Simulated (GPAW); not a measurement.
# A GW run on ZnBr2 (R-3m) in GPAW, with inputs changed

A base run on ZnBr2 (R-3m), then changed inputs.

Main program and level: GPAW 26.7.0; LDA and many-body steps on it, plane waves.

## Step 1: The structure

The structure is trigonal, space group R-3m (No. 166). The conventional cell has a = 3.809 Å, b = 3.809 Å, c = 22.056 Å, α = 90.00°, β = 90.00°, γ = 120.00°. Nearest to Zn lie 6 Br at 2.65 Å. Nearest to Br lie 3 Zn at 2.65 Å. Farther neighbours and most contacts between anions are not listed.

Coordinates:

```xyz
3
Lattice="1.9043 1.0994 7.3520 -1.9043 1.0994 7.3520 0.0000 -2.1989 7.3520" Properties=species:S:1:pos:R:3 pbc="T T T"
Zn    0.0000    0.0000    0.0000
Br    0.0000    0.0000    5.8740
Br    0.0000    0.0000   16.1821
```

The cell and positions are those that the Materials Project relaxed with its own functionals (PBE, PBE+U or r2SCAN), kept fixed.

## Step 2: Base

This step: GPAW 26.7.0; G0W0 on LDA, plane waves, PAW.

G0W0 replaces the xc potential by the self-energy, built once from these orbitals. Only a window of levels is corrected, while the sums run over the empty bands that the input names.

run.py

```python
import json
import numpy as np
from gpaw.mpi import world
from gpaw.response.g0w0 import G0W0

gw = G0W0('full.gpw',
    filename='gw',
    kpts=[0, 12],
    bands=(11, 15),
    ecut=30,
    nbands=34,
    integrate_gamma='WS',
    ppa=True)
gw.calculate()
res = {mode: {k: v for k, v in r.items() if k != 'sigma_eskwn'}
       for mode, r in gw.all_results.items()}

if world.rank == 0:
    with open('result.json', 'w') as f:
        json.dump(res, f, default=lambda x: x.tolist())
```

Run with:

```
$ mpirun -n 4 gpaw python run.py
```

Numbers of over 12 decimals in the logs are rounded to 6 here.

What it wrote:

```text
Using integrator: PointIntegrator
FrequencyGridDescriptor(from 0.000+0.000j to 0.000+27.211j eV, 2 points)
Nonperiodic BCs:  [False False False]
Using integrator: PointIntegrator
FrequencyGridDescriptor(from 0.000+0.000j to 0.000+27.211j eV, 2 points)
Nonperiodic BCs:  [False False False]
  ___  _ _ _
 |   || | | |
 | | || | | |
 |__ ||_____|
 |___|

BZ k-points: Symmetries present (total): 12

  [... matrices ...]
64 k-points: 4 x 4 x 4 Monkhorst-Pack grid + [1/8,1/8,1/8]
13 k-points in the irreducible part of the Brillouin zone
       k-points in crystal coordinates                weights
   0:     0.00000000    0.00000000    0.00000000          1/64
   1:     0.25000000    0.00000000   -0.25000000          6/64
   2:     0.25000000    0.00000000    0.00000000          6/64
   3:     0.25000000    0.25000000   -0.25000000          6/64
   4:     0.25000000    0.25000000    0.00000000          6/64
   5:     0.25000000    0.25000000    0.25000000          2/64
   6:     0.50000000    0.00000000    0.00000000          3/64
   7:     0.50000000    0.25000000   -0.25000000          6/64
   8:     0.50000000    0.25000000    0.00000000         12/64
   9:     0.50000000    0.25000000    0.25000000          6/64
          ...
  12:     0.50000000    0.50000000    0.50000000          1/64

Distributing spins, k-points and bands (1 x 2 x 4) over 4 processes
Number of blocks: 1

Quasi particle states:
k-points (IBZ indices): [0, 12]
Band range: (11, 15)
  [... matrices ...]
Computational parameters:
Plane wave cut-off: 30 eV
Number of bands: 34
Coulomb cutoff: None
Broadening: 0.1 eV

fxc modes: GW
Kernel: RPA
Using Godby-Needs plasmon-pole approximation:
  Fitting energy: i*E0, E0 = 1.000 Hartree
Summing all q:

Calculating screened Coulomb potential
No Coulomb truncation
FrequencyGridDescriptor(from 0.000+0.000j to 0.000+27.211j eV, 2 points)
Removing empty qpoint cache files...

Calculating chi0 body with:
    Ground state adapter containing:
    Number of spins: 1
    Number of kpoints: 64
    Number of irreducible kpoints: 13
    Number of completely occupied states: 13
    Number of partially occupied states: 13
    Occupied states memory: 18.075943 M / cpu

    Linear response parametrization:
    q_c: [0.0, 0.0, 0.0]
    Number of frequency points: 2
    Planewave cutoff: 30.0
    Number of bands: 34
    Number of planewaves: 37
    Broadening (eta): 1e-06
    comm.size: 4
    kncomm.size: 4
    blockcomm.size: 1

    Memory estimate of potentially large arrays:
        chi0_wGG: 0.041779 M / cpu
Integrating chi0 body.

Symmetries of q_c:
    Direct symmetries (Uq -> q): 12
    Indirect symmetries (TUq -> q): 0
In total 12 allowed symmetries.

  [... matrices ...]
13 groups of equivalent kpoints. 79.6875% reduction.

Integral kind: response function
Integrating chi0 head and wings.

Symmetries of q_c:
    Direct symmetries (Uq -> q): 12
    Indirect symmetries (TUq -> q): 0
In total 12 allowed symmetries.

  [... matrices ...]
13 groups of equivalent kpoints. 79.6875% reduction.

Integral kind: response function wings

Calculating chi0 body with:
    Ground state adapter containing:
    Number of spins: 1
    Number of kpoints: 64
    Number of irreducible kpoints: 13
    Number of completely occupied states: 13
    Number of partially occupied states: 13
    Occupied states memory: 18.075943 M / cpu

[... the further q-points ...]

Results:
f:      Occupation numbers
eps:     KS-eigenvalues [eV]
vxc:     KS vxc [eV]
exx:     Exact exchange [eV]
sigma:   Self-energies [eV]
dsigma:  Self-energy derivatives
Z:       Renormalization factors
qp:      QP-energies [eV]

k-point 0 (0): (0.000, 0.000, 0.000)                GW
band       f     eps     vxc     exx   sigma  dsigma       Z      qp
                                                                   GW
  11   1.000  -0.205 -19.078 -22.604   2.928  -0.235   0.810  -0.689
  12   1.000  -0.205 -19.078 -22.604   2.928  -0.235   0.810  -0.689
  13   0.000   2.823 -13.332  -8.934  -2.294  -0.188   0.842   4.594
  14   0.000   5.148 -11.160  -6.318  -2.729  -0.185   0.844   6.930

k-point 1 (12): (0.500, 0.500, 0.500)                GW
band       f     eps     vxc     exx   sigma  dsigma       Z      qp
                                                                   GW
  11   1.000  -0.197 -19.096 -22.617   2.927  -0.235   0.810  -0.677
  12   1.000  -0.197 -19.096 -22.617   2.927  -0.235   0.810  -0.677
  13   0.000   3.422 -15.352 -10.589  -2.283  -0.199   0.834   5.491
  14   0.000   5.050 -11.106  -6.366  -2.704  -0.184   0.845   6.769
```

Elapsed: 77 s, on 4 MPI ranks of Arm Neoverse V2, shared host; peak memory 2.8 GiB.

This step gave:

```yaml
g0w0_gap_on_the_points_computed: 5.271 eV
least_direct_g0w0_gap_on_the_computed_points: 5.284 eV
z_at_the_valence_top: 0.8100
z_at_the_conduction_bottom: 0.8421
starting_gap_on_the_mesh: 3.020 eV
k_of_the_valence_top: 0.5, 0.5, 0.5
k_of_the_conduction_bottom: 0, 0, 0
```

The gap on the mesh goes from 3.02 eV to 5.27 eV, a correction of +2.25 eV.

## Step 3: Low response cutoff

Changes to run.py since step 2:

```diff
@@ -9,4 +9,4 @@
     bands=(11, 15),
-    ecut=30,
-    nbands=34,
+    ecut=20,
+    nbands=53,
     integrate_gamma='WS',
```

Run with:

```
$ mpirun -n 4 gpaw python run.py
```

What it wrote:

```text
Using integrator: PointIntegrator
FrequencyGridDescriptor(from 0.000+0.000j to 0.000+27.211j eV, 2 points)
Nonperiodic BCs:  [False False False]
Using integrator: PointIntegrator
FrequencyGridDescriptor(from 0.000+0.000j to 0.000+27.211j eV, 2 points)
Nonperiodic BCs:  [False False False]
  ___  _ _ _
 |   || | | |
 | | || | | |
 |__ ||_____|
 |___|

BZ k-points: Symmetries present (total): 12

  [... matrices ...]
64 k-points: 4 x 4 x 4 Monkhorst-Pack grid + [1/8,1/8,1/8]
13 k-points in the irreducible part of the Brillouin zone
       k-points in crystal coordinates                weights
   0:     0.00000000    0.00000000    0.00000000          1/64
   1:     0.25000000    0.00000000   -0.25000000          6/64
   2:     0.25000000    0.00000000    0.00000000          6/64
[...]
9:     0.50000000    0.25000000    0.25000000          6/64
          ...
  12:     0.50000000    0.50000000    0.50000000          1/64

Distributing spins, k-points and bands (1 x 2 x 4) over 4 processes
Number of blocks: 1

Quasi particle states:
k-points (IBZ indices): [0, 12]
Band range: (11, 15)
  [... matrices ...]
Computational parameters:
Plane wave cut-off: 20 eV
Number of bands: 53
Coulomb cutoff: None
Broadening: 0.1 eV

fxc modes: GW
Kernel: RPA
Using Godby-Needs plasmon-pole approximation:
  Fitting energy: i*E0, E0 = 1.000 Hartree
Summing all q:

Calculating screened Coulomb potential
No Coulomb truncation
FrequencyGridDescriptor(from 0.000+0.000j to 0.000+27.211j eV, 2 points)
Removing empty qpoint cache files...

Calculating chi0 body with:
    Ground state adapter containing:
    Number of spins: 1
    Number of kpoints: 64
    Number of irreducible kpoints: 13
    Number of completely occupied states: 13
    Number of partially occupied states: 13
[...]
q_c: [0.0, 0.0, 0.0]
    Number of frequency points: 2
    Planewave cutoff: 20.0
    Number of bands: 53
    Number of planewaves: 23
    Broadening (eta): 1e-06
    comm.size: 4
    kncomm.size: 4
    blockcomm.size: 1

    Memory estimate of potentially large arrays:
        chi0_wGG: 0.016144 M / cpu
Integrating chi0 body.

Symmetries of q_c:
    Direct symmetries (Uq -> q): 12
    Indirect symmetries (TUq -> q): 0
In total 12 allowed symmetries.

  [... matrices ...]
13 groups of equivalent kpoints. 79.6875% reduction.

Integral kind: response function
Integrating chi0 head and wings.

Symmetries of q_c:
    Direct symmetries (Uq -> q): 12
    Indirect symmetries (TUq -> q): 0
In total 12 allowed symmetries.

  [... matrices ...]
13 groups of equivalent kpoints. 79.6875% reduction.

Integral kind: response function wings

Calculating chi0 body with:
    Ground state adapter containing:
    Number of spins: 1
    Number of kpoints: 64
    Number of irreducible kpoints: 13
    Number of completely occupied states: 13
    Number of partially occupied states: 13
    Occupied states memory: 18.075943 M / cpu

[... the further q-points ...]

Results:
f:      Occupation numbers
eps:     KS-eigenvalues [eV]
vxc:     KS vxc [eV]
exx:     Exact exchange [eV]
sigma:   Self-energies [eV]
dsigma:  Self-energy derivatives
Z:       Renormalization factors
qp:      QP-energies [eV]

k-point 0 (0): (0.000, 0.000, 0.000)                GW
band       f     eps     vxc     exx   sigma  dsigma       Z      qp
                                                                   GW
  11   1.000  -0.205 -19.078 -22.604   2.684  -0.223   0.818  -0.894
  12   1.000  -0.205 -19.078 -22.604   2.684  -0.223   0.818  -0.894
  13   0.000   2.823 -13.332  -8.934  -2.602  -0.187   0.843   4.336
[...]
k-point 1 (12): (0.500, 0.500, 0.500)                GW
band       f     eps     vxc     exx   sigma  dsigma       Z      qp
                                                                   GW
[...]
13   0.000   3.422 -15.352 -10.589  -2.595  -0.195   0.837   5.236
  14   0.000   5.050 -11.106  -6.366  -3.103  -0.188   0.842   6.429
```

Elapsed: 2.1 min, on 4 MPI ranks; peak memory 2.8 GiB; 8.5 min of CPU time.

Numbers from this step:

- G0W0 gap on the points computed: 5.219 eV
- least direct G0W0 gap on the computed points: 5.230 eV
- Z at the valence top: 0.8179
- Z at the conduction bottom: 0.8426
- starting gap on the mesh: 3.020 eV
- k of the valence top: 0.5, 0.5, 0.5
- k of the conduction bottom: 0, 0, 0

## Step 4: Unknown kernel

This step: G0W0 with a vertex from the B3LYP kernel on LDA, plane waves, PAW.

Changes to run.py since step 3:

```diff
@@ -9,6 +9,7 @@
     bands=(11, 15),
-    ecut=20,
+    ecut=40,
     nbands=53,
     integrate_gamma='WS',
-    ppa=True)
+    ppa=True,
+    xc='B3LYP')
 gw.calculate()
```

Run with:

```
$ mpirun -n 4 gpaw python run.py
```

What it wrote:

```text
Using integrator: PointIntegrator
FrequencyGridDescriptor(from 0.000+0.000j to 0.000+27.211j eV, 2 points)
Nonperiodic BCs:  [False False False]
Using integrator: PointIntegrator
FrequencyGridDescriptor(from 0.000+0.000j to 0.000+27.211j eV, 2 points)
Nonperiodic BCs:  [False False False]

--- the script ended with ---
AttributeError: 'XCFlags' object has no attribute 'xc'
```

It took 12 s on 4 MPI ranks; peak memory 0.75 GiB.

The run stopped with an error after 12 s.

The program's words: AttributeError: 'XCFlags' object has no attribute 'xc'

The fault put into this input: unknown kernel.

## Step 5: Side by side

Times are wall times on 4 MPI ranks of Arm Neoverse V2, shared host, good to a factor of about two.

```tsv
run	mesh	bands	screening cutoff (eV)	DFT gap (eV)	gap on the mesh (eV)	direct (eV)	time
base	4×4×4	34	30	3.020	5.271	5.284	77 s
low response cutoff	4×4×4	53	20	3.020	5.219	5.230	2.1 min
```

## Step 6: Outcome

| Quantity | Value |
| --- | --- |
| base | 5.271 eV |
| low response cutoff | 5.219 eV |
| known limits | not at the basis limit; no spin-orbit coupling |

Low response cutoff: −0.053 eV against base (keys changed: ecut_chi and nbands; the shift is their joint effect). Bands and cutoff are finite, so the gap is not at the basis limit. The miss can reach some tenths of an eV and take either sign; the mesh is an error of its own. These stock PAW sets were not made for GW; the filled d or f shell of Br lies in the frozen core, which bears on start and correction. In the G0W0 runs levels were corrected at 2 k points alone, so a gap called «on the mesh» is the least over those, and an edge elsewhere would be missed. The many-body steps are scalar-relativistic: spin-orbit coupling is not in them.

[Paths, hosts, dates, memory and timing lines, banners, echoed tables and standing remarks are left out of the program output.]

[Logs are printed without paths, hosts, clocks, repeated set-up lines and the standing remarks that a program may print on its own settings, such as how far it seeks lower states.]

[Runs of the session that timed out or met a known fault of the program may be left out.]

[Hosts, paths, dates, database ids (printed as entryN), source tags and the programs' standing remarks are cut or masked in the printed files.]
